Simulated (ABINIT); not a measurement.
**A GW chain in ABINIT: InS (Pnnm)**

How does a plane-wave GW calculation on InS (Pnnm) run from the first input to the gap?

Main program and level: ABINIT 10.8.3; LDA and many-body steps on it, plane waves.

Most raw output is cut from this account.

The database entry behind the starting cell differs from later determinations by our own check (old, unrefined inner coordinates), so it need not match the best structure at ambient conditions.

## 1. The structure

It takes space group Pnnm (No. 58, orthorhombic). The conventional cell has a = 4.443 Å, b = 10.642 Å, c = 3.940 Å, α = 90.00°, β = 90.00°, γ = 90.00°. Nearest to In lie 3 S at 2.56 to 2.58 Å and 1 In at 2.80 Å. Nearest to S lie 3 In at 2.56 to 2.58 Å. Farther neighbours and most contacts between anions are not listed.

The cell and positions come from the Crystallography Open Database and are kept as given unless a step says otherwise.

## 2. Ground state

This step: ABINIT 10.8.3; DFT, LDA, plane waves, norm-conserving pseudopotentials.

The ground-state density comes first.

run.abi

```
acell 3*1.0 Angstrom
rprim 
  4.443000000000 0.000000000000 0.000000000000
  0.000000000000 10.642000000000 0.000000000000
  0.000000000000 0.000000000000 3.940000000000
ntypat 2
znucl 49 16
natom 8
typat 1 1 1 1 2 2 2 2
xred 
  0.125000000000 0.121000000000 0.000000000000
  0.875000000000 0.879000000000 0.000000000000
  0.625000000000 0.379000000000 0.500000000000
  0.375000000000 0.621000000000 0.500000000000
  0.995000000000 0.355000000000 0.000000000000
  0.005000000000 0.645000000000 0.000000000000
  0.495000000000 0.145000000000 0.500000000000
  0.505000000000 0.855000000000 0.500000000000
pp_dirpath "pseudos"
pseudos "In.upf, S.upf"
ecut 33
ngkpt 4 2 4
nshiftk 1
shiftk 0 0 0
kptopt 1
chksymbreak 0
nband 62
occopt 1
tolvrs 1e-08
nstep 60
prtwf 0
optforces 0
optstress 0
indata_prefix "in"
outdata_prefix "out"
tmpdata_prefix "tmp"
```

The run is started by

```console
> OMP_NUM_THREADS=1 mpirun -n 4 abinit run.abi > log
```

The job ended after 2.6 min (4 MPI ranks of Arm Neoverse V1, shared host; peak memory 0.59 GiB; 11 min of CPU time).

This step gave:

* total energy: -22906.0232 eV
* gap: 1.027 eV
* k of the valence top: 0.5, 0.5, 0
* k of the conduction bottom: 0.5, 0.5, 0.5
* least direct gap: 1.815 eV

The gap is indirect, with the least direct gap 0.79 eV higher.

## 3. Bands along the symmetry lines

The cheap functional maps the bands first; the places of the edges decide which points the dearer methods must see.

run.abi

```
acell 3*1.0 Angstrom
rprim 
  4.443000000000 0.000000000000 0.000000000000
  0.000000000000 10.642000000000 0.000000000000
  0.000000000000 0.000000000000 3.940000000000
ntypat 2
znucl 49 16
natom 8
typat 1 1 1 1 2 2 2 2
xred 
  0.125000000000 0.121000000000 0.000000000000
  0.875000000000 0.879000000000 0.000000000000
  0.625000000000 0.379000000000 0.500000000000
  0.375000000000 0.621000000000 0.500000000000
  0.995000000000 0.355000000000 0.000000000000
  0.005000000000 0.645000000000 0.000000000000
  0.495000000000 0.145000000000 0.500000000000
  0.505000000000 0.855000000000 0.500000000000
pp_dirpath "pseudos"
pseudos "In.upf, S.upf"
ecut 33
iscf -2
irdden 1
kptopt 0
nkpt 52
kpt 
  0.00000000 0.00000000 0.00000000
  0.12500000 0.00000000 0.00000000
  0.25000000 0.00000000 0.00000000
  0.37500000 0.00000000 0.00000000
  0.50000000 0.00000000 0.00000000
  0.50000000 0.12500000 0.00000000
  0.50000000 0.25000000 0.00000000
  0.50000000 0.37500000 0.00000000
  0.50000000 0.50000000 0.00000000
  0.37500000 0.50000000 0.00000000
  0.25000000 0.50000000 0.00000000
  0.12500000 0.50000000 0.00000000
  0.00000000 0.50000000 0.00000000
  0.00000000 0.37500000 0.00000000
  0.00000000 0.25000000 0.00000000
  0.00000000 0.12500000 0.00000000
  0.00000000 0.00000000 0.00000000
  0.00000000 0.00000000 0.12500000
  0.00000000 0.00000000 0.25000000
  0.00000000 0.00000000 0.37500000
  0.00000000 0.00000000 0.50000000
  0.12500000 0.00000000 0.50000000
  0.25000000 0.00000000 0.50000000
  0.37500000 0.00000000 0.50000000
  0.50000000 0.00000000 0.50000000
  0.50000000 0.12500000 0.50000000
  0.50000000 0.25000000 0.50000000
  0.50000000 0.37500000 0.50000000
  0.50000000 0.50000000 0.50000000
  0.37500000 0.50000000 0.50000000
  0.25000000 0.50000000 0.50000000
  0.12500000 0.50000000 0.50000000
  0.00000000 0.50000000 0.50000000
  0.00000000 0.37500000 0.50000000
  0.00000000 0.25000000 0.50000000
  0.00000000 0.12500000 0.50000000
  0.00000000 0.00000000 0.50000000
  0.50000000 0.00000000 0.00000000
  0.50000000 0.00000000 0.12500000
  0.50000000 0.00000000 0.25000000
  0.50000000 0.00000000 0.37500000
  0.50000000 0.00000000 0.50000000
  0.00000000 0.50000000 0.00000000
  0.00000000 0.50000000 0.12500000
  0.00000000 0.50000000 0.25000000
  0.00000000 0.50000000 0.37500000
  0.00000000 0.50000000 0.50000000
  0.50000000 0.50000000 0.00000000
  0.50000000 0.50000000 0.12500000
  0.50000000 0.50000000 0.25000000
  0.50000000 0.50000000 0.37500000
  0.50000000 0.50000000 0.50000000
istwfk *1
nband 61
nbdbuf 2
tolwfr 1e-08
nstep 40
prtwf 0
prtvol 0
indata_prefix "in"
outdata_prefix "out"
tmpdata_prefix "tmp"
```

Elapsed: 3.8 min, on 4 MPI ranks; peak memory 0.89 GiB.

This step gave:

```yaml
gap: 0.5502 eV
k_of_the_valence_top: 0.375, 0, 0
k_of_the_conduction_bottom: 0, 0.375, 0
least_direct_gap: 1.364 eV
```

The gap is 0.550 eV, −0.477 eV from the run before at this level.

The electronic bands at the labelled points (eV, zero at the top of the highest filled band):

```tsv
point	band 51	band 52	band 53	band 54	band 55	band 56	band 57	band 58
Γ	-1.87	-1.38	-1.26	-1.03	1.08	2.23	2.99	3.26
halfway	-1.31	-1.27	-1.18	-0.53	1.76	2.20	2.71	3.02
X	-0.85	-0.85	-0.36	-0.36	1.69	1.69	2.92	2.92
halfway	-1.17	-1.17	-0.27	-0.27	1.66	1.66	2.87	2.87
S	-1.60	-1.60	-0.21	-0.21	1.60	1.60	2.94	2.94
halfway	-1.46	-1.46	-0.61	-0.61	1.36	1.36	2.76	2.76
Y	-1.50	-1.50	-1.18	-1.18	0.87	0.87	3.37	3.37
halfway	-1.73	-1.45	-1.32	-0.78	0.59	1.76	3.17	3.65
Γ	-1.87	-1.38	-1.26	-1.03	1.08	2.23	2.99	3.26
halfway	-1.55	-1.31	-1.25	-1.06	2.10	2.32	2.53	3.28
Z	-1.18	-1.18	-0.98	-0.98	1.79	1.79	2.65	2.65
halfway	-1.97	-1.97	-1.35	-1.35	2.24	2.24	2.74	2.74
U	-2.69	-2.69	-2.06	-2.06	1.94	1.94	3.69	3.69
halfway	-2.52	-2.52	-1.62	-1.62	1.40	1.40	3.77	3.77
R	-2.83	-2.83	-1.08	-1.08	0.81	0.81	3.87	3.87
halfway	-1.83	-1.83	-1.17	-1.17	1.36	1.36	3.08	3.08
T	-1.40	-1.40	-0.94	-0.94	1.74	1.74	2.59	2.59
halfway	-1.28	-1.28	-0.96	-0.96	1.79	1.79	2.57	2.57
Z	-1.18	-1.18	-0.98	-0.98	1.79	1.79	2.65	2.65
jump to X	-0.85	-0.85	-0.36	-0.36	1.69	1.69	2.92	2.92
halfway	-1.51	-1.51	-0.98	-0.98	2.22	2.22	3.29	3.29
U	-2.69	-2.69	-2.06	-2.06	1.94	1.94	3.69	3.69
jump to Y	-1.50	-1.50	-1.18	-1.18	0.87	0.87	3.37	3.37
halfway	-1.68	-1.68	-0.81	-0.81	1.43	1.43	3.09	3.09
T	-1.40	-1.40	-0.94	-0.94	1.74	1.74	2.59	2.59
jump to S	-1.60	-1.60	-0.21	-0.21	1.60	1.60	2.94	2.94
```

## 4. Empty states on the mesh, 4×1×4 mesh, 166 bands

The sums over transitions need many empty states on a uniform mesh; this step solves for them.

run.abi

```
acell 3*1.0 Angstrom
rprim 
  4.443000000000 0.000000000000 0.000000000000
  0.000000000000 10.642000000000 0.000000000000
  0.000000000000 0.000000000000 3.940000000000
ntypat 2
znucl 49 16
natom 8
typat 1 1 1 1 2 2 2 2
xred 
  0.125000000000 0.121000000000 0.000000000000
  0.875000000000 0.879000000000 0.000000000000
  0.625000000000 0.379000000000 0.500000000000
  0.375000000000 0.621000000000 0.500000000000
  0.995000000000 0.355000000000 0.000000000000
  0.005000000000 0.645000000000 0.000000000000
  0.495000000000 0.145000000000 0.500000000000
  0.505000000000 0.855000000000 0.500000000000
pp_dirpath "pseudos"
pseudos "In.upf, S.upf"
ecut 33
ngkpt 4 1 4
nshiftk 1
shiftk 0 0 0
kptopt 1
chksymbreak 0
iscf -2
irdden 1
istwfk *1
nband 166
nbdbuf 14
tolwfr 1e-09
nstep 60
prtvol 0
indata_prefix "in"
outdata_prefix "out"
tmpdata_prefix "tmp"
```

Run time: 3.6 min. Hardware: 4 MPI ranks; peak memory 0.67 GiB.

This step gave:

```
gap                                                           : 1.442 eV
k of the valence top                                          : 0.5, 0, 0
k of the conduction bottom                                    : 0, 0, 0
least direct gap                                              : 2.052 eV
k points computed                                             : 9
lowest point of the top converged band, above the valence top : 30.88 eV
```

On this mesh the gap is 1.442 eV. The earlier step found 1.027 eV, so this mesh misses an edge.

## 5. Screening, 4×1×4 mesh, 152 bands, screening to 95.2 eV

The RPA dielectric matrix is built and inverted for each q.

This step: RPA screening on LDA, plane waves, norm-conserving pseudopotentials.

run.abi, as its differences from that of step 4:

```diff
@@ -26,10 +26,11 @@
 chksymbreak 0
-iscf -2
-irdden 1
 istwfk *1
-nband 166
-nbdbuf 14
-tolwfr 1e-09
-nstep 60
-prtvol 0
+occopt 1
+irdwfk 1
+optdriver 3
+nband 152
+ecuteps 3.5
+inclvkb 2
+awtr 1
+symchi 1
 indata_prefix "in"
```

Wall time 5.5 min (4 MPI ranks); peak memory 5.6 GiB.

Numbers from this step:

```yaml
eps_infinity_with_local_fields_on_this_mesh_along_the_program_s_q_direction: 8.450
the_same_without_local_fields: 9.534
plasma_frequency: 28.27 eV
plane_waves_in_the_screening_matrix: 397
```

Local fields lower ε∞ by 11 %. On a Γ-centred mesh this coarse the value itself is usually too large, while a short band sum pulls it down.

## 6. Self-energy, 4×1×4 mesh, 152 bands, screening to 95.2 eV

The self-energy is evaluated for the states that the input lists, and the levels follow from it, in one-shot runs by the linearised quasiparticle equation.

This step: G0W0 on LDA, plane waves, norm-conserving pseudopotentials.

run.abi, as its differences from that of step 5:

```diff
@@ -29,8 +29,17 @@
 irdwfk 1
-optdriver 3
+optdriver 4
 nband 152
+gwcalctyp 0
+ecutsigx 33
+symsigma 1
+nkptgw 2
+kptgw 
+  0.5000000000 0.0000000000 0.0000000000
+  0.0000000000 0.0000000000 0.0000000000
+bdgw 
+  53 56
+  53 56
 ecuteps 3.5
-inclvkb 2
-awtr 1
-symchi 1
+irdscr 1
+ppmodel 1
 indata_prefix "in"
```

Elapsed: 30 s, on 4 MPI ranks; peak memory 3.1 GiB.

Numbers from this step:

- G0W0 gap on the points computed: 2.275 eV
- starting gap on the mesh: 1.442 eV
- k of the valence top: 0.5, 0, 0
- k of the conduction bottom: 0, 0, 0
- Z at the valence top: 0.79
- Z at the conduction bottom: 0.795
- least direct G0W0 gap on the computed points: 2.828 eV

The gap on the mesh goes from 1.44 eV to 2.27 eV, a correction of +0.83 eV. The start differs from the 1.03 eV found before because the two sample other k points.

Limits: finite bands, cutoff and mesh; no spin-orbit coupling; coarse k mesh. v1 is the top filled band, c1 the lowest empty one. The levels before and after the correction (eV, zero at the valence-band top of each column):

```tsv
	conduction bottom	valence top
Kohn-Sham	1.44	0.00
G0W0	2.27	0.00
```

```tsv
	level	energy (eV)
Kohn-Sham	(0.5 0 0) v2-v1	0.000
Kohn-Sham	(0.5 0 0) c1-c2	2.052
Kohn-Sham	Γ v2	-0.893
Kohn-Sham	Γ v1	-0.671
Kohn-Sham	Γ c1	1.442
Kohn-Sham	Γ c2	2.593
G0W0	(0.5 0 0) v2-v1	0.000
G0W0	(0.5 0 0) c1-c2	2.828
G0W0	Γ v2	-1.139
G0W0	Γ v1	-0.746
G0W0	Γ c1	2.275
G0W0	Γ c2	3.364
```

## 7. Where the time went

Times are wall times on 4 MPI ranks of Arm Neoverse V1, shared host, good to a factor of about two.

```tsv
step	time	share	memory (GiB)
ground state	2.6 min	16 %	0.59
bands along the symmetry lines	3.8 min	24 %	0.89
empty states on the mesh	3.6 min	23 %	0.67
screening	5.5 min	34 %	5.6
self-energy	30 s	3 %	3.1
```

## 8. What came out

| Item | Value |
| --- | --- |
| LDA gap | 0.55 eV, indirect |
| G0W0 gap on the mesh | 2.27 eV |
| G0W0 gap over the zone (rigid shift) | 1.38 eV |
| GW settings | 4×1×4 mesh, 152 bands, screening to 95.2 eV, Godby-Needs plasmon pole |
| known limits | not at the basis limit; no spin-orbit coupling; coarse k mesh |

G0W0 moves the gap on the mesh from 1.44 eV to 2.27 eV (+0.83 eV), with Z of 0.79 and 0.80 at the edges. The mesh misses the band edges by 0.89 eV in all; a rigid shift gives 1.38 eV for the zone. Local fields lower the RPA ε∞ on this mesh from 9.53 to 8.45; a Γ-centred mesh this coarse tends to raise both, most where the direct gap is narrow, while a short band sum lowers them. Only 2 of the mesh's irreducible points were corrected, so a valley elsewhere could overtake. Bands and cutoff are finite, so the gap is not at the basis limit. The miss can reach some tenths of an eV and take either sign; the mesh is an error of its own. In the G0W0 run levels were corrected at 2 k points alone, so a gap called «on the mesh» is the least over those, and an edge elsewhere would be missed. A denser mesh or path gives a starting gap of 0.55 eV: the GW mesh misses a band edge, so its gaps are not the fundamental one. The 4×1×4 mesh is coarse for this cell, which bears on the long-range parts of exchange and screening. The many-body steps are scalar-relativistic: spin-orbit coupling is not in them.

[Paths, hosts, dates, memory and timing lines, banners, echoed tables and standing remarks are left out of the program output.]

[Logs are printed without paths, hosts, clocks, repeated set-up lines and the standing remarks that a program may print on its own settings, such as how far it seeks lower states.]

[Runs of the session that timed out or met a known fault of the program may be left out.]

[Hosts, paths, dates, database ids (printed as entryN), source tags and the programs' standing remarks are cut or masked in the printed files.]

[G0W0 gaps are taken among the corrected bands and points alone; a level outside them can change the order at an edge.]

[Where the unnamed code stands beside ABINIT at settings called matched, ABINIT's density can come from a denser mesh and the files from another edition; pairs whose starting gaps differed by over 0.03 eV were left out, so agreement reads better than it is.]
